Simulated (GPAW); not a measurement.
**TiC: what the settings do to the optical spectrum**

Settings are changed, step by step, from a base run on TiC. The cell comes from an older database entry, whose edges can differ from later determinations, mostly by under a per cent.

Calculated with GPAW 26.7.0; DFT, PBE, plane-wave PAW (GPAW data sets), scalar-relativistic, RPA, optical limit.

The database entry behind the starting cell differs from later determinations by our own check (0.1 to 0.3 % short, probably kX units), so it need not match the best structure at ambient conditions.

## (1) The structure

It takes space group Fm-3m (No. 225, cubic). Conventional cell: a = 4.319 Å, b = 4.319 Å, c = 4.319 Å, α = 90.00°, β = 90.00°, γ = 90.00°. Ti has 6 C at 2.16 Å nearest. Nearest to C lie 6 Ti at 2.16 Å. Farther neighbours are not listed.

## (2) Ground state

The self-consistent density comes first; it also tells whether there is a gap, which decides the occupations and the need for a Drude term.

This step: DFT, PBE, plane-wave PAW (GPAW data sets), scalar-relativistic, ground state (GPAW 26.7.0).

File gs.py:

```python
from ase import Atoms
from ase.dft.bandgap import bandgap
from gpaw import GPAW, PW, FermiDirac

atoms = Atoms(['Ti', 'C'],
              cell=[[0.000000000000, 2.159300000000, 2.159300000000],
                    [2.159300000000, 0.000000000000, 2.159300000000],
                    [2.159300000000, 2.159300000000, 0.000000000000]],
              scaled_positions=[[0.000000000000, 0.000000000000, 0.000000000000],
                                [0.500000000000, 0.500000000000, 0.500000000000]],
              pbc=[True, True, True])
atoms.calc = GPAW(mode=PW(500), xc='PBE', kpts={'size': (9, 9, 9), 'gamma': True},
                  occupations=FermiDirac(0.05), maxiter=150, txt='gs.txt')
print('energy (eV)', atoms.get_potential_energy())
print('Fermi level (eV)', atoms.calc.get_fermi_level())
print('valence electrons', atoms.calc.get_number_of_electrons())
print('gap (eV)', bandgap(atoms.calc, output=None)[0])
print('direct gap (eV)', bandgap(atoms.calc, direct=True, output=None)[0])
atoms.calc.write('gs.gpw')
```

Command:

```
OMP_NUM_THREADS=1 python gs.py
```

Numbers of over 12 decimals in the logs are rounded to 6 here.

What it wrote:

```text
__  _  _
 | _ |_)|_||  |
 |__||  | ||/\| - 26.7.0

Versions:
  Python: 3.12.14
  ASE:    3.29.0
  Numpy:  2.5.5
  Scipy:  1.18.1
  Libxc:  7.0.0

Input parameters:
  mode=PW(ecut=500.0),
  kpts=MonkhorstPack(size=(9, 9, 9), gamma=True),
  maxiter=150,
  occupations=Occupations(name='fermi-dirac', width=0.05, fixmagmom=False),
  xc=XC(name='PBE')

Diagonalizing LCAO Hamiltonian
Converting LCAO to pw mode

[...]
| band index |      eig [eV] | occ [0-2] |
|          0 |       -46.213 |     2.000 |
|          1 |       -22.248 |     2.000 |
|          2 |       -22.248 |     2.000 |
[...]
|         12 |        12.063 |     0.000 |
|         13 |        20.944 |     0.000 |

No gap
No difference between direct/indirect transitions

--- standard output ---
energy (eV) -17.492418
Fermi level (eV) 10.297246
valence electrons 16.0
gap (eV) 0.0
direct gap (eV) 0.0
[key lines of the parts left out:]
Converged in 9 steps
Free energy:     -17.493632
dipole moment: (-13.794692, -13.794692, -13.794692)  # |e|*Ang
```

Run time: 6.2 s. Hardware: 1 thread of Arm Neoverse V1, shared host; peak memory 0.13 GiB.

Read-outs, printed or worked out from the files:

| Property | Result |
| --- | --- |
| energy | -17.49 eV |
| Fermi energy | 10.30 eV |
| electrons | 16 |

There are states at the Fermi level within the smearing, so the occupations stay smeared and the carriers get a Drude term.

## (3) Bands for the response

At the fixed density, many empty bands are solved on the mesh of the response, since the spectrum sums over them.

This step: DFT, PBE, plane-wave PAW (GPAW data sets), scalar-relativistic, bands at fixed density (GPAW 26.7.0).

File nscf.py:

```python
from ase.dft.bandgap import bandgap
from gpaw import GPAW, FermiDirac

calc = GPAW('gs.gpw').fixed_density(kpts={'size': (14, 14, 14), 'gamma': True}, nbands=27, convergence={'bands': 21},
                                    occupations=FermiDirac(0.05), txt='nscf.txt')
print('gap (eV)', bandgap(calc, output=None)[0])
print('direct gap (eV)', bandgap(calc, direct=True, output=None)[0])
print('top band over the Fermi level (eV)', min(calc.get_eigenvalues(kpt=k)[20] for k in range(len(calc.get_ibz_k_points()))) - calc.get_fermi_level())
calc.write('full.gpw', mode='all')
```

Command:

```
OMP_NUM_THREADS=1 python nscf.py
```

What it wrote:

```text
Diagonalizing LCAO Hamiltonian
Converting LCAO to pw mode
convergence criteria:
- Maximum integral of absolute [eigenst]ate change: 4e-08 eV^2 / valence electron
maximum number of iterations: 150

SCF iterations
|iter     |      energy | eigst |  dens |
|iter:   1||             | +2.15 |       |
|iter:   2||             | +0.35 |       |
|iter:   3||             | -1.55 |       |
|iter:   4||             | -3.33 |       |
|iter:   5||             | -5.06 |       |
|iter:   6||             | -6.76 |       |
|iter:   7||             | -7.83c|       |
SCF steps: 7
  __  _  _
 | _ |_)|_||  |
 |__||  | ||/\| - 26.7.0

Versions:
  Python: 3.12.14
  ASE:    3.29.0
  Numpy:  2.5.5
  Scipy:  1.18.1
  Libxc:  7.0.0

Input parameters:
  mode=PW(ecut=500.0),
  convergence={'bands': 21},
  gpts=array([16, 16, 16]),
  kpts=MonkhorstPack(size=(14, 14, 14), gamma=True),
  maxiter=150,
  nbands=27,
  occupations=Occupations(name='fermi-dirac', width=0.05, fixmagmom=False),
  parallel={},
  xc=XC(name='PBE')

--- standard output ---
gap (eV) 0.0
direct gap (eV) 0.0
top band over the Fermi level (eV) 27.163025
```

Wall time 19 s (1 thread); peak memory 0.17 GiB.

## (4) Dielectric function, RPA

Transitions between filled and empty bands, summed over the zone, give the optical response, so mesh, band count and broadening shape it.

The induced potential is part of this response.

This step: DFT, PBE, plane-wave PAW (GPAW data sets), scalar-relativistic, RPA, optical limit (GPAW 26.7.0).

File df.py:

```python
from gpaw.response.df import DielectricFunction

df = DielectricFunction('full.gpw', frequencies={'type': 'nonlinear', 'domega0': 0.03, 'omega2': 8},
                        ecut=60,
                        eta=0.2,
                        nbands=21,
                        rate=0.1,
                        txt='df.txt')
for direction in ['x']:
    df.get_dielectric_function(xc='RPA', direction=direction, filename=f'df_{direction}.csv')
```

Command:

```
OMP_NUM_THREADS=1 python df.py
```

What it wrote:

```text
Using integrator: PointIntegrator
NonLinearFrequencyDescriptor(from 0.000 to 89.957 eV, 531 points)
Nonperiodic BCs:  [False False False]
Using integrator: PointIntegrator
NonLinearFrequencyDescriptor(from 0.000 to 89.957 eV, 531 points)
Nonperiodic BCs:  [False False False]
Using integrator: PointIntegrator

Calculating chi0 body with:
    Ground state adapter containing:
    Number of spins: 1
    Number of kpoints: 2744
    Number of irreducible kpoints: 104
    Number of completely occupied states: 5
    Number of partially occupied states: 9

[...]
Integral kind: spectral function wings

Calculating drude chi0 with:
    Number of frequency points:531
    Plasma frequency decay rate: 0.1 eV

    Ground state adapter containing:
    Number of spins: 1
    Number of kpoints: 2744
    Number of irreducible kpoints: 104
    Number of completely occupied states: 5
    Number of partially occupied states: 9

Symmetries of q_c:
    Direct symmetries (Uq -> q): 48
    Indirect symmetries (TUq -> q): 0
In total 48 allowed symmetries.

104 groups of equivalent kpoints. 96.209913% reduction.

Integral kind: intraband
Plasma frequency:
[[3.26-0.j 0.  +0.j 0.  +0.j]
 [0.  +0.j 3.26-0.j 0.  +0.j]
 [0.  +0.j 0.  +0.j 3.26-0.j]]
```

Run time: 6.6 s. Hardware: 1 thread; peak memory 0.22 GiB.

Sum at mesh points, not converged in k. Table of Im ε, E ∥ x by photon energy; read off at these points:

```
photon energy (eV)  Im ε, E ∥ x
              0.50         62.6
              1.00         22.4
              1.50         20.1
              2.00         15.9
              2.50         14.5
              3.00         14.5
              3.50         12.0
              4.00         12.2
              4.07         12.4
              4.50         10.9
              5.00         11.1
              5.50         9.78
              6.00         7.55
              6.50         7.42
              6.87         8.83
              7.00         8.10
              7.50         5.08
              8.00         5.19
              8.50         4.44
              9.00         4.43
              9.50         3.75
             10.00         2.57
             10.50         2.03
             11.00         1.26
             11.50         1.26
             12.00         1.46
             12.50         1.95
             13.00         2.21
             13.50         2.37
             14.00         2.36
             14.50         1.97
             15.00         1.69
             15.50         1.44
             16.00         1.44
             16.50         1.51
             17.00         1.29
             17.50         1.24
             18.00         1.10
             18.50         1.17
             19.00         1.39
             19.50         1.30
             20.00         1.14
             20.50         1.08
             21.00        0.908
             21.50        0.713
```

The most distinct maxima of the Im ε, E ∥ x lie at 1.52, 4.07 and 6.87 eV, the highest at 1.52 eV. 

## (5) ALDA kernel

ALDA on top of RPA lets exchange and correlation respond too.

This step: DFT, PBE, plane-wave PAW (GPAW data sets), scalar-relativistic, linear-response TDDFT with the ALDA kernel, optical limit (GPAW 26.7.0).

Edit df.py of step 4 so:

```diff
@@ -9,2 +9,2 @@
 for direction in ['x']:
-    df.get_dielectric_function(xc='RPA', direction=direction, filename=f'df_{direction}.csv')
+    df.get_dielectric_function(xc='ALDA', direction=direction, filename=f'df_{direction}.csv')
```

Command:

```
OMP_NUM_THREADS=1 python df.py
```

What it wrote:

```text
Using integrator: PointIntegrator
NonLinearFrequencyDescriptor(from 0.000 to 89.957 eV, 531 points)
Nonperiodic BCs:  [False False False]
Using integrator: PointIntegrator
NonLinearFrequencyDescriptor(from 0.000 to 89.957 eV, 531 points)
Nonperiodic BCs:  [False False False]
Using integrator: PointIntegrator

Calculating chi0 body with:
    Ground state adapter containing:
    Number of spins: 1
    Number of kpoints: 2744
    Number of irreducible kpoints: 104
    Number of completely occupied states: 5
    Number of partially occupied states: 9

[...]
Integral kind: spectral function wings

Calculating drude chi0 with:
    Number of frequency points:531
    Plasma frequency decay rate: 0.1 eV

    Ground state adapter containing:
    Number of spins: 1
    Number of kpoints: 2744
    Number of irreducible kpoints: 104
    Number of completely occupied states: 5
    Number of partially occupied states: 9

Symmetries of q_c:
    Direct symmetries (Uq -> q): 48
    Indirect symmetries (TUq -> q): 0
In total 48 allowed symmetries.

104 groups of equivalent kpoints. 96.209913% reduction.

Integral kind: intraband
Plasma frequency:
[[3.26-0.j 0.  +0.j 0.  +0.j]
 [0.  +0.j 3.26-0.j 0.  +0.j]
 [0.  +0.j 0.  +0.j 3.26-0.j]]
```

Wall time 7 s (1 thread); peak memory 0.34 GiB.

The runs together. Im ε against photon energy; read off at these points:

```
photon energy (eV)  base run  ALDA kernel
              0.50      62.6         62.6
              1.00      22.4         22.4
              1.50      20.1         20.1
              2.00      15.9         15.9
              2.50      14.5         14.5
              3.00      14.5         14.5
              3.50      12.0         12.0
              4.00      12.2         12.2
              4.07      12.4         12.4
              4.50      10.9         10.9
              5.00      11.1         11.1
              5.50      9.78         9.78
              6.00      7.55         7.55
              6.50      7.42         7.40
              6.87      8.83         8.79
              7.00      8.10         8.04
              7.50      5.08         5.02
              8.00      5.19         5.11
              8.50      4.44         4.39
              9.00      4.43         4.37
              9.50      3.75         3.69
             10.00      2.57         2.53
             10.50      2.03         2.01
             11.00      1.26         1.27
             11.50      1.26         1.29
             12.00      1.46         1.51
             12.50      1.95         1.99
             13.00      2.21         2.29
             13.50      2.37         2.46
             14.00      2.36         2.45
             14.50      1.97         2.05
             15.00      1.69         1.77
             15.50      1.44         1.50
             16.00      1.44         1.50
             16.50      1.51         1.60
             17.00      1.29         1.35
             17.50      1.24         1.31
             18.00      1.10         1.20
             18.50      1.17         1.25
             19.00      1.39         1.45
             19.50      1.30         1.29
             20.00      1.14         1.11
             20.50      1.08        0.995
             21.00     0.908        0.838
             21.50     0.713        0.642
```

## (6) Summary of results

What this shows: The carriers' damping of 0.1 eV is typed, not computed; it shapes the response at the lowest energies. In this version of GPAW the matrix elements of the optical limit are incomplete, which can lower ε − 1 by up to a tenth where first-row anions or d states rule, and shift it by more in d metals. GPAW's carrier term has the form −ωp²/(ω + i·rate)², which damps like twice the rate and fails at low energy, so the curves leave the lowest energies out. In the base run the sum runs over mesh points 0.18 Å⁻¹ apart with no interpolation, so peaks are partly noise of the mesh, and the Drude plasma energy, a sum over the Fermi surface, isn't converged.

[Machine, clock and banner lines and Python warnings are left out of the logs.]

[Logs are printed without paths, hosts, clocks, repeated set-up lines and the standing remarks that a program may print on its own settings, such as how far it seeks lower states.]

[Hosts, paths, dates, database ids (printed as entryN), source tags and the programs' standing remarks are cut or masked in the printed files.]
